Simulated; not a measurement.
# Ce (Fm-3m): phonons against volume, part 2 of 4

Aim: how the vibrations of Ce shift with volume, and the expansion that follows.

DFT PBE, scalar-relativistic, plane waves, PAW.

So far. Step 2 (A first coarse run): The start is under -6.4 GPa at this level and looks like a metal on this mesh.

**4. A second relaxation**

The relaxation is run once more from where the first one ended, as the script does after a large change of volume or of the gap, with mesh and occupations reviewed.

input.yaml

```yaml
crystal:
  lattice:
    - [0.0, 2.3659351618, 2.3659351618]
    - [2.3659351618, 0.0, 2.3659351618]
    - [2.3659351618, 2.3659351618, 0.0]
  atoms:
    - { symbol: Ce, position: [0.0, 0.0, 0.0] }
kpoints:
  mp_grid: { grid: [16, 16, 16] }
hamiltonian:
  xc: pbe
scf:
  occupations: { method: gaussian, width: 0.1 }
output:
  forces: true
  stress: true
  eigenvalues: true
  write_density: true
  write_potential: true
  elf: true
  volumetric_format: npy
relax:
  adjacent_minimum: "off"
  f_tol: 0.005
  max_steps: 80
  cell: { stress_tol: 0.05 }
```

Run with:

```console
$ dft run input.yaml --threads 4 --pin off --max-ram 8192MiB --backend cpu --events-out ev --progress --plain --runs-dir out
```

Numbers of over 12 decimals in the logs are rounded to 6 here.

Log:

```text
[...]
Crystal: 1 atoms, lattice volume = 26.487 Å³
Basis set: ecut = 420 eV, 531 PW (Γ), exchange–correlation on 48×48×48 points (8 copies of the dense FFT grid, shifted against one another)
Bands: 16, of which v1, the nominal top of the filled ones, is band 6 counted from 1 (5 counted from 0)
Symmetry: 48 space group operations
[...]
k-points: 145 of 4096
[...]
SCF iter   1: F=—  HF=-6575.595653 eV  |F-HF|=—  |Δ(HF+E_count)|=         —  Δρ=1.10e-2  dr2=2.09e-2  ethr=1.77e-3  ⟨swp⟩=5.6  Hψ=13015  notcnv=0
[...]
SCF iter   6: F=-6575.601470 eV  HF=-6575.601470 eV  |F-HF|=1.27e-9  |Δ(HF+E_count)|=   7.80e-9  Δρ=4.65e-6  dr2=3.28e-9  ethr=6.42e-10  ⟨swp⟩=10.6  Hψ=13794  notcnv=0
SCF 1 converged in 6 iterations: F = -6575.601470 eV  dr2 = 3.28e-9
[...]
relax step   1: F+E_penalty+E_count = -6575.60146997 eV  Δ(F+E_penalty+E_count) = +0.000e0 eV  max|allowed force component| = 0.000e0 eV/Å  Δτ_max = 0.0000 Å  P = -0.021 GPa  Ω = 26.487 Å³  (6 SCF iters, dr2 threshold 1.00e-7 eV, accepted)
[...]
SCF iter   7: F=-6575.601470 eV  HF=-6575.601470 eV  |F-HF|=1.82e-12  |Δ(HF+E_count)|=  1.82e-12  Δρ=1.19e-10  dr2=2.55e-18  ethr=1.00e-12  ⟨swp⟩=3.0  Hψ=6657  notcnv=0
SCF 2 converged in 7 iterations: F = -6575.601470 eV  dr2 = 2.55e-18
relax step   2: F+E_penalty+E_count = -6575.60146998 eV  Δ(F+E_penalty+E_count) = -1.013e-9 eV  max|allowed force component| = 0.000e0 eV/Å  Δτ_max = 0.0000 Å  P = -0.021 GPa  Ω = 26.487 Å³  stress off target by 2.06e-2 GPa  SCF on the basis re-selected at this cell (its energy is not comparable with the rows above)  (7 SCF iters)
basis re-selected at this cell: Δ(F+E_penalty+E_count) = -1.013e-9 eV, ΔP = +0.000 GPa vs the last step (what re-selecting the basis moved, of the pressure what is left beyond the Pulay correction that the steps carried, after the strain that the cell walked since its last selection, with what the two solves' SCF thresholds leave and, on support functions, any second-order correction that the steps lacked; it is no measure of the basis error at this ecutwfc). This SCF's stress stands 2.06e-2 GPa from its target on what of the cell is left free (relax.cell.stress_tol is 5.00e-2 GPa) and its largest allowed force component is 0.00e0 eV/Å (relax.f_tol is 5.00e-3 eV/Å): [rest of the remark cut]
SCF converged after 7 iterations
Free energy (F): -6575.601470 eV
[...]
Internal energy: -6575.589839 eV  (E = F + TS)
E sigma→0 (E₀):  -6575.595654 eV
Entropy (-TS):   -0.011631 eV (-11.631 meV/atom)
Fermi energy:    16.390071 eV
[...]
--- Stress (GPa, compression-positive) ---
       -0.020580      -0.000000       0.000000
       -0.000000      -0.020580      -0.000000
        0.000000       0.000000      -0.020580
  P = ⅓ Tr σ = -0.0206 GPa (-0.206 kbar)
--- Band table (eV; the first three rows and the last of 145) ---
  k-point 0: bands = [... 2 lower, 0.4345, 0.4345, 13.4894, 16.1628, 16.7570, 16.7570, 16.7570, 17.5166, ... 6 higher]
  k-point 1: bands = [... 2 lower, 0.4200, 0.4200, 13.6678, 16.1131, 16.7414, 16.7635, 16.7635, 17.4050, ... 6 higher]
  k-point 2: bands = [... 2 lower, 0.3792, 0.3792, 14.1267, 16.0153, 16.6961, 16.7831, 16.7831, 17.2380, ... 6 higher]
  k-point 144: bands = [... 2 lower, -1.4742, -0.6940, 15.1815, 16.4192, 16.4192, 16.5941, 17.0583, 17.0583, ... 6 higher]
--- Relaxed structure (1 steps of the walk, 1 accepted, 1 SCFs on fresh bases) ---
[...]
cell:  # Å, volume = 26.4874 Å³
    - [0.0, 2.3659351618, 2.3659351618]
    - [2.3659351618, 0.0, 2.3659351618]
    - [2.3659351618, 2.3659351618, 0.0]
  atoms:
    - { symbol: Ce, position: [0.0, 0.0, 0.0] }
```

The job ended after 1.8 s (4 threads of Arm Neoverse V2, shared host; peak memory 0.37 GiB).

Little changed from the start: no atom moved by 0.005 Å and no cell edge by 0.1 %.

This step gave:

| Item | Value |
| --- | --- |
| pressure | -0.02058 GPa |

ELF in the ac plane of the conventional cell at fractional y = 0.000, with atoms of Ce within 0.2 Å of it. It is the smooth field of the valence electrons, not physical close to the nuclei.

Ten even steps from '0' (0.10) to '9' (0.85), each cell a mean:
```
28951356412895
99721233211599
87300111100158
32000255410012
21003799951011
43127987994124
64238920795136
64128952895135
32115999972123
11001588730011
54100123200025
99510112100379
79941244312798
07951366423892
```
Columns run along a (4.7 Å), rows up along c (4.7 Å), edges of the conventional cell, whose origin can differ from the input's. Atoms in or near the plane, at fractional coordinates: Ce at (0.00, 0.00), Ce at (0.50, 0.50).

Electrostatic potential energy in the ac plane of the conventional cell at fractional y = 0.000, with atoms of Ce within 0.2 Å of it. With pseudopotentials it is smooth inside the atoms' cores, unlike the true potential.

Ten even steps from '0' (-50 eV) to '9' (19 eV), each cell a mean:
```
01479999998620
23689999999742
56899999999876
88999877889998
99998644578999
99986310258999
99985200047999
99986200147999
99997422368999
99998765689999
78899988899987
45789999999864
02589999998631
00479999998520
```
Columns run along a (4.7 Å; values clipped at the 3rd and 97th percentile), rows up along c (4.7 Å), edges of the conventional cell, whose origin can differ from the input's. Atoms in or near the plane, at fractional coordinates: Ce at (0.00, 0.00), Ce at (0.50, 0.50).

Valence density in the ac plane of the conventional cell at fractional y = 0.000, with atoms of Ce within 0.2 Å of it. It is the smooth field of the valence electrons, not physical close to the nuclei.

Ten even steps from '0' (-2.9 e/Å³) to '9' (2.3 e/Å³), each cell a mean:
```
49865555556796
99765555555689
77655555555667
66555666665556
55556789866555
55567998986555
55567940896555
55567964986555
55556899976555
55556677765555
66655566655566
98665555555678
89865555556799
08965555556794
```
Columns run along a (4.7 Å), rows up along c (4.7 Å), edges of the conventional cell, whose origin can differ from the input's. Atoms in or near the plane, at fractional coordinates: Ce at (0.00, 0.00), Ce at (0.50, 0.50).

**5. Tight relaxation**

The thresholds are tightened for a last relaxation ahead of the phonons, and where mesh or smearing change with them the cell follows.

input.yaml, the sections that differ from step 4:

```yaml
scf:
  occupations: { method: methfessel_paxton, width: 0.15 }
output:
  forces: true
  stress: true
  eigenvalues: true
relax:
  adjacent_minimum: "off"
  f_tol: 0.001
  max_steps: 60
  cell: { stress_tol: 0.01 }
# crystal, kpoints, hamiltonian: as in step 4
```

Log:

```text
[...]
Crystal: 1 atoms, lattice volume = 26.487 Å³
Basis set: ecut = 420 eV, 531 PW (Γ), exchange–correlation on 48×48×48 points (8 copies of the dense FFT grid, shifted against one another)
Bands: 16, of which v1, the nominal top of the filled ones, is band 6 counted from 1 (5 counted from 0)
Symmetry: 48 space group operations
[...]
k-points: 145 of 4096
[...]
k-point 144: bands = [... 2 lower, -1.4370, -0.6525, 15.2205, 16.4583, 16.4583, 16.6330, 17.0985, 17.0985, ... 6 higher]
--- Relaxed structure (3 steps of the walk, 3 accepted, 1 SCFs on fresh bases) ---
[...]
cell:  # Å, volume = 26.4241 Å³
    - [0, 2.364050, 2.364050]
    - [2.364050, 0, 2.364050]
    - [2.364050, 2.364050, 0]
  atoms:
    - { symbol: Ce, position: [0.0, 0.0, 0.0] }
[key lines of the parts left out:]
SCF converged after 4 iterations
Free energy (F): -6575.594897 eV
Fermi energy:    16.438442 eV
P = ⅓ Tr σ = 0.0000 GPa (0.000 kbar)
```

It took 3.2 s on 4 threads; peak memory 0.35 GiB.

Little changed from the start: no atom moved by 0.005 Å and no cell edge by 0.1 %.

This step gave:

* pressure: 3.32e-5 GPa
* volume per atom: 26.42 Å³

The residual pressure is 3.3e-5 GPa, small enough for phonons.

**6. Phonons, V/V0 1**

Phonons at this volume give one point of F(V, T); meshes stay fixed along the series.

input.yaml

```yaml
crystal:
  lattice:
    - [0.0, 2.3640500909, 2.3640500909]
    - [2.3640500909, 0.0, 2.3640500909]
    - [2.3640500909, 2.3640500909, 0.0]
  atoms:
    - { symbol: Ce, position: [0.0, 0.0, 0.0] }
kpoints:
  mp_grid: { grid: [16, 16, 16] }
hamiltonian:
  xc: pbe
scf:
  occupations: { method: methfessel_paxton, width: 0.15 }
output:
  eigenvalues: true
phonons:
  method: dfpt
  qmesh: [4, 4, 4]
  temperatures: { t_max: 1000, t_step: 50 }
  qpath:
    path:
      - [[0.0, 0.0, 0.0], [0.5, 0.0, 0.5], [0.625, 0.25, 0.625]]
      - [[0.375, 0.375, 0.75], [0.0, 0.0, 0.0], [0.5, 0.5, 0.5], [0.5, 0.25, 0.75], [0.5, 0.0, 0.5]]
    npoints: 10
```

Log:

```text
[...]
Crystal: 1 atoms, lattice volume = 26.424 Å³
Basis set: ecut = 420 eV, 531 PW (Γ), exchange–correlation on 48×48×48 points (8 copies of the dense FFT grid, shifted against one another)
Bands: 16, of which v1, the nominal top of the filled ones, is band 6 counted from 1 (5 counted from 0)
Symmetry: 48 space group operations
k-points: 145 of 4096
[...]
SCF iter   1: F=—  HF=-6579.487236 eV  |F-HF|=—  |Δ(HF+E_count)|=         —  Δρ=2.58e-1  dr2=1.14e1  ethr=3.10e-3  ⟨swp⟩=5.3  Hψ=12427  notcnv=0
[...]
SCF iter  14: F=-6575.594897 eV  HF=-6575.594897 eV  |F-HF|=9.09e-13  |Δ(HF+E_count)|=  4.55e-12  S|Δr|=    0.00e0  Δρ=3.71e-8  dr2=1.55e-13  ethr=1.00e-12  ⟨swp⟩=11.3  Hψ=10707  notcnv=0
SCF 1 converged in 14 iterations: F = -6575.594897 eV  dr2 = 1.55e-13
[...]
NSCF: frozen V_eff on 145 k-points
[...]
DFPT response loops at q = (0, 0, 0) (fractional): preconditioner auto → Kerker (q_TF=auto, 2.392 Å⁻¹) (partly filled bands, converged f_vac=0.006); β = 1.00, the filter's whole step (`scf.mixing.beta` (0.50) is not read by the response loops under this deck's `scf.mixing.preconditioner`; to damp them name `kerker` or `kerker_dos`, under which they read `scf.mixing.beta`, and type it under 1.00, their step now; both keys bind the ground state too); Broyden in place of MSR1
[...]
SCF converged after 14 iterations
[...]
Free energy (F): -6575.594897 eV
[...]
Internal energy: -6575.597736 eV  (E = F + TS)
E sigma→0 (E₀):  -6575.595607 eV
Entropy (-TS):   0.002839 eV (2.839 meV/atom)
Fermi energy:    16.438442 eV
[...]
--- Band table (eV; the first three rows and the last of 145) ---
  k-point 0: bands = [... 2 lower, 0.4830, 0.4830, 13.5388, 16.1976, 16.7951, 16.7951, 16.7951, 17.5583, ... 6 higher]
  k-point 1: bands = [... 2 lower, 0.4685, 0.4685, 13.7178, 16.1478, 16.7795, 16.8016, 16.8016, 17.4462, ... 6 higher]
  k-point 2: bands = [... 2 lower, 0.4273, 0.4273, 14.1777, 16.0504, 16.7340, 16.8214, 16.8214, 17.2786, ... 6 higher]
  k-point 144: bands = [... 2 lower, -1.4370, -0.6525, 15.2205, 16.4583, 16.4583, 16.6330, 17.0985, 17.0985, ... 6 higher]
--- Phonons (Γ-DFPT): 1 representative perturbation + reference (Σ response iterations 5) ---
  ASR residual: 2.137e-5 → 0.000e0 eV/Å²; symmetrization residual: 5.002e-12 eV/Å²
  ASR residual per site (eV/Å²): 2.14e-5
  Γ frequencies (cm⁻¹): 0.00 0.00 0.00
--- Phonons (arbitrary-q DFPT): 8 irreducible q on the 4×4×4 mesh ---
  q = [0.0000, 0.0000, 0.0000] (star 1, of the zone-centre solve; hermiticity 8.47e-9, symmetrization 2.34e-7): -0.00 -0.00 -0.00
  q = [0.0000, 0.0000, 0.2500] (star 8, 1 solved perturbation on 2176 of 4096 k-point pairs; hermiticity 1.05e-13, symmetrization 8.21e-13): 44.57 44.57 93.06
[...]
q = [0.0000, 0.2500, 0.2500] (star 6, 2 solved perturbations in 1808 linear systems a pass and spin channel, the states on 1160 of 4096 k-point pairs; hermiticity 5.04e-14, symmetrization 6.82e-13): 64.29 64.29 88.60
[...]
sum rule: each row above includes the acoustic sum rule's correction from the zone centre's row sums; it moved no ω² by more than (0.20 cm⁻¹)²
  mesh force constants: q→R imaginary residual 0.00e0; ASR residual 2.137e-5 → 0.000e0 eV/Å²; symmetrization residual 3.553e-15 eV/Å²
  interpolated dispersion: 62 rows × 3 modes
  density of states and harmonic sums: on the 24×24×24 q-mesh, interpolated from the force constants of a 4×4×4 supercell (no non-analytic term)
  largest difference from the sums on the solved wave vectors: F 1.05e-2 eV, S 1.45e-5 and C_V 4.02e-6 eV/K
  zero-point energy: 0.015888 eV/cell   skipped modes (ω ≤ 0): 3   left out of the sums: 7.23e-5 of the cell's modes: C_V's classical limit lies that fraction below 3 k_B per atom; for a crystal, a wire or a layer, F and S can be off by more, and a phonons.interpolated_qmesh denser along its periods is the remedy for the sampling
```

Run time: 3.3 min. Hardware: 4 threads; peak memory 4 GiB; 13 min of CPU time.

This step gave:

* Γ frequencies: 0, 0, 0 cm⁻¹ (negative: imaginary)
* lowest frequency on the path: 0 cm⁻¹
* zero-point energy: 0.01589 eV/cell
* highest frequency: 127.1 cm⁻¹
* Debye temperature from the second moment: 166 K

No LO-TO term. Phonon branches along the path, in cm⁻¹:

```
    point  branch 1  branch 2  branch 3
        Γ         0         0         0
  halfway        64        64        89
        X        66        66       126
  halfway        66        84       125
        U        67       110       120
jump to K        67       110       120
  halfway        55        78        94
        Γ         0         0         0
  halfway        45        45        93
        L        43        43       124
  halfway        69        88       127
        W       100       106       106
  halfway        81        85       123
        X        66        66       126
```

The phonon branches as a text plot (rows in cm⁻¹):

```
    124 |           *****                       ********      ***
    119 |         **     ****                  *        *   **
    114 |        *         * **               *
    109 |                 * *                            ***
    103 |       *        *     *             *          ** *
     98 |               *    **                        *  **
     93 |                       *           *            *  *
     87 |      *               *                      *      *
     82 |              *         *                      *
     77 |                       *          *         * *      *
     71 |    **  *    *                               *        *
     66 |      ** *************  ***                *          **
     61 |                      *          *          *
     56 |   ***                 *                  **
     50 |                         **               *
     45 |   *                    *  *       *******
     40 |  *                             * *
     34 |  *                      ***     *
     29 |
     24 |                           **  **
     19 | *                          *
     13 |                            *  *
      8 |
      3 |*                            **
         Γ           X  U|K            Γ         L        W     X
```

Tetrahedra on 24 24 24, mean over bins of 1 cm⁻¹. Phonon density of states against wavenumber; read off at these points:

```
wavenumber (cm⁻¹)  phonon density of states (1/cm⁻¹/cell)
              5.0                                  3.5e-5
             10.0                                  1.8e-4
             15.0                                  5.5e-4
             20.0                                 0.00107
             25.0                                 0.00169
             30.0                                 0.00266
             35.0                                 0.00389
             40.0                                 0.00563
             45.0                                  0.0118
             50.0                                  0.0251
             55.0                                  0.0290
             60.0                                  0.0341
             65.0                                  0.0450
             67.5                                  0.0785
             70.0                                  0.0600
             75.0                                  0.0411
             80.0                                  0.0338
             85.0                                  0.0304
             90.0                                  0.0291
             95.0                                  0.0275
            100.0                                  0.0267
            105.0                                  0.0256
            110.0                                  0.0205
            115.0                                  0.0276
            120.0                                  0.0647
            121.5                                  0.0689
            125.0                                  0.0488
```

Harmonic. Thermo, by row:

```
T (K)  F_vib (meV/atom)  S (J/mol-atom/K)  C_V (J/mol-atom/K)
    0             15.89                 0                   0
   50             14.31             9.421               15.46
  100              5.79             22.66               21.86
  150             -8.48             31.89               23.49
  200            -26.86             38.75               24.11
  250            -48.39             44.16                24.4
  300            -72.47             48.63               24.57
  350            -98.68             52.42               24.66
  400            -126.7             55.72               24.73
  450            -156.4             58.64               24.77
  500            -187.4             61.25                24.8
  550            -219.8             63.61               24.83
  600            -253.3             65.77               24.85
  650            -287.9             67.76               24.86
  700            -323.5             69.61               24.87
  750            -360.1             71.32               24.88
  800            -397.4             72.93               24.89
  850            -435.6             74.44               24.89
  900            -474.6             75.86                24.9
  950            -514.2             77.21                24.9
 1000            -554.6             78.48               24.91
```

Phonopy on the run's constants, 21x21x21 mesh, Gaussian sigma 2.0 cm⁻¹. Table of modes, Ce by wavenumber; read off at these points:

```
wavenumber (cm⁻¹)  modes, Ce (1/cm⁻¹/cell)
             -5.0                   3.0e-6
              0.0                   6.0e-5
              5.0                   1.0e-5
             10.0                   3.3e-4
             15.0                   5.4e-4
             20.0                  0.00124
             25.0                  0.00170
             30.0                  0.00245
             35.0                  0.00425
             40.0                  0.00581
             45.0                   0.0140
             50.0                   0.0250
             55.0                   0.0290
             60.0                   0.0355
             65.0                   0.0498
             67.8                   0.0674
             70.0                   0.0586
             75.0                   0.0412
             80.0                   0.0324
             85.0                   0.0337
             85.8                   0.0349
             90.0                   0.0266
             95.0                   0.0286
            100.0                   0.0257
            105.0                   0.0256
            110.0                   0.0218
            115.0                   0.0321
            120.0                   0.0588
            120.9                   0.0599
            125.0                   0.0425
            130.0                  0.00320
            135.0                   2.0e-6
```

No mode is imaginary beyond numerical noise at the solved wavevectors.

(Part 2 of 4 ends here.)

[Logs are printed without paths, hosts, clocks, repeated set-up lines and the standing remarks that a program may print on its own settings, such as how far it seeks lower states.]

[Hosts, paths, dates, database ids (printed as entryN), source tags and the programs' standing remarks are cut or masked in the printed files.]

[A step with changed settings may run another functional than the one named; its input shows which.]

[Pressures of single members of a volume series are the stress at the run's cutoff; with an incomplete basis they can lie off −dE/dV of the same runs, and they are not shown converged.]
